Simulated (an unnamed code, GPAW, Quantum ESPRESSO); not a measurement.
# Monolayer H-TaSe2: surface electronic structure, part 6 of 9

Wanted: the bands by layer, the work function or ionisation potential, and valence spectra of monolayer H-TaSe2. The plain 1×1 cell leaves out the charge-density wave that the real sheet forms. Spin–orbit coupling is left out of the bands unless a step names it.

From the literature, measured:
- Band energy, upper non-dispersive band, below Fermi level: 0.3 eV (ARPES; MBE-grown monolayer on bilayer graphene; 10 K; Weak non-dispersive state, seen in the graphene K-point spectrum and overlapping graphene pi bands; charge density wave phase). “Controlling structure and interfacial interaction of monolayer TaSe2 on bilayer graphene”, 2024, pmc:11018566.
- Band energy, first non-dispersive CDW state, below Fermi level: 0.3 eV (ARPES; MBE monolayer on bilayer graphene; Weak non-dispersive feature seen near graphene K point, overlapping graphene pi bands; charge-density-wave phase on a substrate.). “Controlling structure and interfacial interaction of monolayer TaSe2 on bilayer graphene”, 2024, arxiv:2407.19207.

unnamed code, Quantum ESPRESSO 7.5 and GPAW 26.7.0; DFT, PBEsol, plane-wave PAW, default files, scalar-relativistic (the session's first sound run).

So far, work function, upper face (eV): step 3 (relaxing the atoms, PBEsol) 5.42; step 4 (layer-resolved bands, DOS and potential, PBEsol) 5.48; step 6 (Quantum ESPRESSO: planar potential) 5.48.

### 8. Quantum ESPRESSO: bands

Level of this step: DFT, PBEsol, plane waves, ultrasoft GBRV pseudopotentials, scalar-relativistic (Quantum ESPRESSO).

The bands are solved at chosen points on the fixed potential, and their plane-wave coefficients give each state's share by layer.

The input, bands.in:

```
&control
  calculation = 'bands'
  prefix = 'pes'
  outdir = './tmp'
  pseudo_dir = './pp'
  verbosity = 'high'
/
&system
  ibrav = 0
  nat = 3
  ntyp = 2
  ecutwfc = 40.0
  ecutrho = 200.0
  occupations = 'smearing'
  nbnd = 21
  smearing = 'fd'
  degauss = 0.00147
  nspin = 2
  starting_magnetization(2) = -0.046
/
&electrons
  conv_thr = 1.8e-08
  mixing_beta = 0.3
  electron_maxstep = 120
  mixing_mode = 'local-TF'
  diago_full_acc = .true.
/
ATOMIC_SPECIES
Se 78.9710 se_pbesol_v1.uspp.F.UPF
Ta 180.9479 ta_pbesol_v1.uspp.F.UPF
CELL_PARAMETERS angstrom
 3.430000000 0.000000000 0.000000000
 -1.715000000 2.970467135 0.000000000
 0.000000000 0.000000000 18.355440000
ATOMIC_POSITIONS crystal
Se 0.333333333 0.666666667 0.590384071
Ta 0.000000000 -0.000000000 0.500000000
Se 0.333333333 0.666666667 0.409615929
K_POINTS crystal
48
 0.33333333 0.33333333 0.00000000 1
 0.31666667 0.31666667 0.00000000 1
 0.30000000 0.30000000 0.00000000 1
 0.28333333 0.28333333 0.00000000 1
 0.26666667 0.26666667 0.00000000 1
 0.25000000 0.25000000 0.00000000 1
 ! [... 40 more points ...]
 0.36666667 0.26666667 0.00000000 1
 0.35000000 0.30000000 0.00000000 1
```

On the command line:

```sh
> OMP_NUM_THREADS=1 mpirun -n 4 pw.x -nk 4 -in bands.in > bands.out
```

What it wrote:

```text
[banner, memory and clock lines left out]
Program PWSCF v.7.5 starts

          URL

     Atomic positions and unit cell read from directory:
     ./tmp/pes.save/

     Message from routine setup:
     using ibrav=0 with symmetry is DISCOURAGED, use correct ibrav instead

     G-vector sticks info

     bravais-lattice index     =            0
     lattice parameter (alat)  =       6.4818  a.u.
     unit-cell volume          =    1262.0608 (a.u.)^3
     number of atoms/cell      =            3
     number of atomic types    =            2
     number of electrons       =        25.00
     number of Kohn-Sham states=           21
     kinetic-energy cutoff     =      40.0000  Ry
     charge density cutoff     =     200.0000  Ry
     Exchange-correlation= SLA  PW   PSX  PSC
                           (   1   4  10   8   0   0   0)

     celldm(1)=   6.481761  celldm(2)=   0.000000  celldm(3)=   0.000000
     celldm(4)=   0.000000  celldm(5)=   0.000000  celldm(6)=   0.000000

     crystal axes: (cart. coord. in units of alat)
               a(1) = (   1.000000   0.000000   0.000000 )
               a(2) = (  -0.500000   0.866025   0.000000 )
               a(3) = (   0.000000   0.000000   5.351440 )

     reciprocal axes: (cart. coord. in units 2 pi/alat)
               b(1) = (  1.000000  0.577350 -0.000000 )
               b(2) = (  0.000000  1.154701  0.000000 )
               b(3) = (  0.000000 -0.000000  0.186866 )

     PseudoPot. # 1 for Se read from file:
     ./pp/se_pbesol_v1.uspp.F.UPF
     Pseudo is Ultrasoft + core correction, Zval =  6.0
     Generated by new atomic code, or converted to UPF format
     Using radial grid of  877 points,  6 beta functions with:
                l(1) =   0
                l(2) =   0
                l(3) =   1
                l(4) =   1
                l(5) =   2
                l(6) =   2
     Q(r) pseudized with  8 coefficients,  rinner =    1.300   1.300   1.300
                                                       1.300   1.300

     PseudoPot. # 2 for Ta read from file:
     ./pp/ta_pbesol_v1.uspp.F.UPF
     Pseudo is Ultrasoft + core correction, Zval = 13.0
     Generated by new atomic code, or converted to UPF format
     Using radial grid of  921 points,  7 beta functions with:
                l(1) =   0
                l(2) =   0
                l(3) =   1
                l(4) =   1
                l(5) =   2
                l(6) =   2
                l(7) =   3
     Q(r) pseudized with  6 coefficients,  rinner =    1.300   1.300   1.300
                                                       1.300   1.300   1.300
                                                       1.300

     atomic species   valence    mass     pseudopotential
     Se                6.00    78.97100     Se( 1.00)
     Ta               13.00   180.94790     Ta( 1.00)

     Starting magnetic structure
     atomic species   magnetization
     Se              0.000
     Ta             -0.046

     12 Sym. Ops. (no inversion) found

                                    s                        frac. trans.

      isym =  1     identity

 cryst.   s( 1) = (     1          0          0      )
                  (     0          1          0      )
                  (     0          0          1      )

 cart.    s( 1) = (  1.0000000  0.0000000  0.0000000 )
                  (  0.0000000  1.0000000  0.0000000 )
                  (  0.0000000  0.0000000  1.0000000 )

      isym =  2     180 deg rotation - cart. axis [0,1,0]

 cryst.   s( 2) = (    -1          0          0      )
                  (     1          1          0      )
                  (     0          0         -1      )

 cart.    s( 2) = ( -1.0000000  0.0000000  0.0000000 )
                  (  0.0000000  1.0000000  0.0000000 )
                  (  0.0000000  0.0000000 -1.0000000 )

      isym =  3     120 deg rotation - cryst. axis [0,0,1]

 cryst.   s( 3) = (     0          1          0      )
                  (    -1         -1          0      )
                  (     0          0          1      )

 cart.    s( 3) = ( -0.5000000 -0.8660254  0.0000000 )
                  (  0.8660254 -0.5000000  0.0000000 )
                  (  0.0000000  0.0000000  1.0000000 )

      isym =  4     120 deg rotation - cryst. axis [0,0,-1]

 cryst.   s( 4) = (    -1         -1          0      )
                  (     1          0          0      )
                  (     0          0          1      )

 cart.    s( 4) = ( -0.5000000  0.8660254  0.0000000 )
                  ( -0.8660254 -0.5000000  0.0000000 )
                  (  0.0000000  0.0000000  1.0000000 )

      isym =  5     180 deg rotation - cryst. axis [1,-1,0]

 cryst.   s( 5) = (     0         -1          0      )
[...]
cart.    s( 5) = (  0.5000000 -0.8660254  0.0000000 )
[...]
isym =  6     180 deg rotation - cryst. axis [2,1,0]

 cryst.   s( 6) = (     1          1          0      )
[...]
cart.    s( 6) = (  0.5000000  0.8660254  0.0000000 )
[...]
isym =  7     inv. 180 deg rotation - cart. axis [0,0,1]

 cryst.   s( 7) = (     1          0          0      )
[...]
cart.    s( 7) = (  1.0000000  0.0000000  0.0000000 )
[...]
isym =  8     inv. 180 deg rotation - cart. axis [1,0,0]

 cryst.   s( 8) = (    -1          0          0      )
[...]
cart.    s( 8) = ( -1.0000000  0.0000000  0.0000000 )
[...]
isym =  9     inv.  60 deg rotation - cryst. axis [0,0,1]

 cryst.   s( 9) = (    -1         -1          0      )
[...]
cart.    s( 9) = ( -0.5000000  0.8660254  0.0000000 )
[...]
isym = 10     inv.  60 deg rotation - cryst. axis [0,0,-1]

 cryst.   s(10) = (     0          1          0      )
[...]
cart.    s(10) = ( -0.5000000 -0.8660254  0.0000000 )
[...]
isym = 11     inv. 180 deg rotation - cryst. axis [0,1,0]

 cryst.   s(11) = (     1          1          0      )
                  (     0         -1          0      )
                  (     0          0          1      )

 cart.    s(11) = (  0.5000000  0.8660254  0.0000000 )
                  (  0.8660254 -0.5000000  0.0000000 )
                  (  0.0000000  0.0000000  1.0000000 )

      isym = 12     inv. 180 deg rotation - cryst. axis [1,1,0]

 cryst.   s(12) = (     0         -1          0      )
                  (    -1          0          0      )
                  (     0          0          1      )

 cart.    s(12) = (  0.5000000 -0.8660254  0.0000000 )
                  ( -0.8660254 -0.5000000  0.0000000 )
[...]
k(   44) = (   0.4166667   0.1666667   0.0000000), wk =   0.0208333
        k(   45) = (   0.4000000   0.2000000   0.0000000), wk =   0.0208333
        k(   46) = (   0.3833333   0.2333333   0.0000000), wk =   0.0208333
        k(   47) = (   0.3666667   0.2666667   0.0000000), wk =   0.0208333
        k(   48) = (   0.3500000   0.3000000   0.0000000), wk =   0.0208333

     Dense  grid:    60403 G-vectors     FFT dimensions: (  30,  30, 160)

     Smooth grid:    43033 G-vectors     FFT dimensions: (  27,  27, 144)

     Generating pointlists ...
     new r_m :   0.3107 (alat units)  2.0138 (a.u.) for type    1
     new r_m :   0.3107 (alat units)  2.0138 (a.u.) for type    2

     The potential is recalculated from file :
     ./tmp/pes.save/charge-density

     negative rho (up, down):  4.814E-02 4.814E-02
     Starting wfcs are   21 randomized atomic wfcs

     Band Structure Calculation
     Davidson diagonalization with overlap

     Computing kpt #:     1  of    24 on this pool

     Computing kpt #:     2  of    24 on this pool

     Computing kpt #:     3  of    24 on this pool

     Computing kpt #:     4  of    24 on this pool

     Computing kpt #:     5  of    24 on this pool

     Computing kpt #:     6  of    24 on this pool

     Computing kpt #:     7  of    24 on this pool

     Computing kpt #:     8  of    24 on this pool

     Computing kpt #:     9  of    24 on this pool

     Computing kpt #:    10  of    24 on this pool

     Computing kpt #:    11  of    24 on this pool

     Computing kpt #:    12  of    24 on this pool

     Computing kpt #:    13  of    24 on this pool

     Computing kpt #:    14  of    24 on this pool

     Computing kpt #:    15  of    24 on this pool

     Computing kpt #:    16  of    24 on this pool

     Computing kpt #:    17  of    24 on this pool

     Computing kpt #:    18  of    24 on this pool

     Computing kpt #:    19  of    24 on this pool

     Computing kpt #:    20  of    24 on this pool

     Computing kpt #:    21  of    24 on this pool

     Computing kpt #:    22  of    24 on this pool

     Computing kpt #:    23  of    24 on this pool

     Computing kpt #:    24  of    24 on this pool

     ethr =  7.20E-11,  avg # of iterations = 57.7

     End of band structure calculation

 ------ SPIN UP ------------

          k = 0.3333 0.5774 0.0000 (  5376 PWs)   bands (ev):

   -68.2818 -34.8595 -34.8314 -34.7229 -12.5263 -12.3407  -4.9718  -4.9239
    -4.1180  -3.5958  -3.0243  -1.9648   0.4170   1.9096   3.5197   4.0257
     5.1832   6.0310   6.4201   8.5541   9.3068

          k = 0.3167 0.5485 0.0000 (  5372 PWs)   bands (ev):

   -68.2819 -34.8626 -34.8271 -34.7230 -12.5353 -12.3448  -4.9733  -4.9578
    -4.0507  -3.5896  -3.0295  -1.9506   0.3771   1.9629   3.5284   3.9813
     5.1596   5.9848   6.5218   8.5195   9.1386

          k = 0.3000 0.5196 0.0000 (  5388 PWs)   bands (ev):

   -68.2820 -34.8681 -34.8180 -34.7237 -12.5643 -12.3580  -5.0686  -4.9131
    -3.9136  -3.5601  -3.0450  -1.9076   0.2721   2.1045   3.5460   3.8480
     5.1002   5.9653   6.7097   8.4012   8.7687

          k = 0.2833 0.4907 0.0000 (  5376 PWs)   bands (ev):

   -68.2822 -34.8721 -34.8072 -34.7248 -12.6153 -12.3807  -5.1510  -4.8348
    -3.8215  -3.4549  -3.0669  -1.8390   0.1355   2.2882   3.5578   3.6517
     5.0252   6.0147   6.9229   8.2038   8.3686

          k = 0.2667 0.4619 0.0000 (  5382 PWs)   bands (ev):

   -68.2826 -34.8737 -34.7960 -34.7264 -12.6890 -12.4129  -5.1954  -4.7214
    -3.8229  -3.2565  -3.0880  -1.7514  -0.0035   2.4598   3.4378   3.5487
     4.9533   6.1135   7.1395   7.9530   8.0060

          k = 0.2500 0.4330 0.0000 (  5379 PWs)   bands (ev):

   -68.2830 -34.8721 -34.7848 -34.7285 -12.7845 -12.4539  -5.1930  -4.5734
    -3.8804  -3.1011  -3.0186  -1.6525  -0.1267   2.5582   3.2620   3.5075
     4.8963   6.2459   7.2590   7.6740   7.7805

          k = 0.2333 0.4041 0.0000 (  5369 PWs)   bands (ev):

   -68.2835 -34.8674 -34.7737 -34.7311 -12.8997 -12.5028  -5.1421  -4.3922
    -3.9740  -3.0995  -2.7717  -1.5495  -0.2251   2.5350   3.1692   3.4321
     4.8534   6.4020   7.1039   7.3842   7.7571

          k = 0.2167 0.3753 0.0000 (  5371 PWs)   bands (ev):

   -68.2841 -34.8597 -34.7630 -34.7342 -13.0309 -12.5582  -5.0448  -4.1813
    -4.0962  -3.0778  -2.5306  -1.4484  -0.2962   2.4286   3.1280   3.3297
     4.8119   6.5266   6.9016   7.0950   7.5763

          k = 0.2000 0.3464 0.0000 (  5389 PWs)   bands (ev):

[...]
4.7547   6.4054   6.8130   6.9604   7.3111

          k = 0.1833 0.3175 0.0000 (  5411 PWs)   bands (ev):

[...]
4.6684   6.1544   6.5423   7.0332   7.1664

          k = 0.1667 0.2887 0.0000 (  5413 PWs)   bands (ev):

[...]
4.5466   5.8976   6.2854   6.7762   7.3371

          k = 0.1500 0.2598 0.0000 (  5413 PWs)   bands (ev):

[...]
4.3910   5.6536   6.0443   6.5241   7.3972

          k = 0.1333 0.2309 0.0000 (  5421 PWs)   bands (ev):

[...]
4.2082   5.4267   5.8212   6.2757   7.2633

          k = 0.1167 0.2021 0.0000 (  5451 PWs)   bands (ev):

[...]
4.0080   5.2178   5.6186   6.0221   6.9850

          k = 0.1000 0.1732 0.0000 (  5421 PWs)   bands (ev):

[...]
3.8014   5.0246   5.4386   5.7529   6.6747

          k = 0.0833 0.1443 0.0000 (  5435 PWs)   bands (ev):

[...]
3.5998   4.8398   5.2828   5.4672   6.4011

[...]
------ SPIN DOWN ----------

[...]
k = 0.4667 0.3464 0.0000 (  5366 PWs)   bands (ev):

[...]
4.5746   4.5839   7.1863   7.4341   8.3515

          k = 0.4500 0.3753 0.0000 (  5364 PWs)   bands (ev):

[...]
4.3892   4.7429   7.3810   7.7763   8.4129

          k = 0.4333 0.4041 0.0000 (  5364 PWs)   bands (ev):

[...]
4.3847   4.9335   7.6268   8.1033   8.5388

          k = 0.4167 0.4330 0.0000 (  5366 PWs)   bands (ev):

[...]
4.5613   5.1394   7.8244   8.2503   8.2836

          k = 0.4000 0.4619 0.0000 (  5382 PWs)   bands (ev):

   -68.2822 -34.8873 -34.7901 -34.7248 -12.6194 -12.3873  -5.4459  -4.8305
    -3.8140  -3.0253  -3.0056  -1.8415   0.0557   2.4463   3.6616   3.7702
     4.7553   5.3502   7.6060   8.3654   8.3688

          k = 0.3833 0.4907 0.0000 (  5368 PWs)   bands (ev):

   -68.2820 -34.8791 -34.8032 -34.7239 -12.5847 -12.3696  -5.2837  -4.8815
    -3.8216  -3.3190  -3.0364  -1.8812   0.1729   2.2644   3.6530   3.7838
     4.9322   5.5600   7.2235   8.4296   8.6505

          k = 0.3667 0.5196 0.0000 (  5378 PWs)   bands (ev):

   -68.2818 -34.8707 -34.8160 -34.7233 -12.5549 -12.3546  -5.1197  -4.9271
    -3.9012  -3.5205  -3.0349  -1.9213   0.2876   2.0923   3.5744   3.8993
     5.0705   5.7629   6.8564   8.4841   8.9349

          k = 0.3500 0.5485 0.0000 (  5372 PWs)   bands (ev):

   -68.2818 -34.8629 -34.8266 -34.7228 -12.5341 -12.3444  -4.9816  -4.9595
    -4.0460  -3.5856  -3.0281  -1.9524   0.3798   1.9611   3.5320   3.9892
     5.1558   5.9432   6.5555   8.5315   9.1822

     XML data file, pseudopotentials, collected wavefunctions

```

A(k,E), total, spin up over k along the path and E. Zero: Fermi level.

Ten even steps from '0' (0.0 eV⁻¹) to '9' (5.8 eV⁻¹), each cell a mean:
```
100000221022122001221013343001
344200002201210121012222213543
001344311369996422222344431000
002221256541113555543100012100
220001210000000000000000000022
000000000000000000000000000000
000000000000000000000000000000
221000001222222210000000000222
001222221000000012200000221000
000000122223332100022333100000
001222111232223334444322310000
221002224455655334211111132222
000121222232123220022222212000
234422221200000122100000012432
343212111000000012121122222233
210233310000000000234321100002
543222221000000002220012222245
001100001221112210002100012210
000000000001110000000022210000
000000000000000000000000000000
000000000000000000000000000000
000000000000000000000000000000
```
Columns: k along the path (Å⁻¹) from 0 to 2.89; rows upwards: E (eV) from -7.7 to 4.84.

Peaks of A(k,E) at the labelled points: for each region the eleven nearest the zero at most, each over 6 % of that point's highest, and the highest may be left out; weight and spread sum the levels within three half widths or 0.3 eV, so near peaks share levels. Peaks of the spectral function, the first 40 of 81 rows:

```csv
point,weight on,E (eV),A (1/eV),weight near the peak,rms spread of levels (eV)
K,total,-4.64,14.7,4,0.024
K,total,-3.82,8.307,2,0
K,total,-3.3,8.304,2,0
K,total,-2.72,8.234,2,0
K,total,-1.66,8.059,2,0
K,total,0.72,8.014,2,0
K,total,2.22,7.97,2,0
K,total,3.82,8.186,2,0
K,total,4.32,8.112,2,0
K,top,-4.64,4.202,1.141,0.024
K,top,-3.82,2.343,0.565,0
K,top,-3.3,2.075,0.492,0
K,top,-2.72,3.199,0.786,0
K,top,-1.66,2.262,0.561,0
K,top,0.72,0.846,0.21,0
K,top,2.22,0.314,0.076,0
K,top,3.82,1.993,0.495,0
K,top,4.32,0.95,0.228,0
K,middle,-4.64,1.431,0.387,0.024
K,middle,-3.82,1.376,0.329,0
K,middle,-3.3,2.458,0.611,0
K,middle,-2.72,0.338,0.068,0
K,middle,-1.66,1.005,0.248,0
K,middle,0.72,4.856,1.215,0
K,middle,2.22,4.526,1.139,0
K,middle,3.82,2.098,0.494,0
K,middle,4.32,4.714,1.183,0
Γ,total,-5.5,7.974,2,0
Γ,total,-1.92,16.19,4,0
Γ,total,-1.54,8.783,2,0
Γ,total,-0.82,16.06,4,0
Γ,total,0.74,8.042,2,0
Γ,total,3.34,19.68,8,0.074
Γ,total,3.48,19.84,8,0.074
Γ,total,4.24,8.381,2,0
Γ,top,-5.5,1.781,0.447,0
Γ,top,-1.92,2.39,0.574,0
Γ,top,-1.54,2.665,0.637,0
Γ,top,-0.82,3.643,0.907,0
Γ,top,0.74,1.599,0.397,0
```

Levels are drawn here with a half width of 0.08 eV, so heights of A(k,E) don't compare between steps with other widths.

(Continued in part 7 of 9.)

[Logs are printed without paths, hosts, clocks, repeated set-up lines and the standing remarks that a program may print on its own settings, such as how far it seeks lower states.]

[Hosts, paths, dates, database ids (printed as entryN), source tags and the programs' standing remarks are cut or masked in the printed files.]

[Maps of the electrostatic potential energy from the unnamed code leave out the sawtooth potential of an applied field or a dipole correction, so their vacuum need not be flat; work functions include it.]
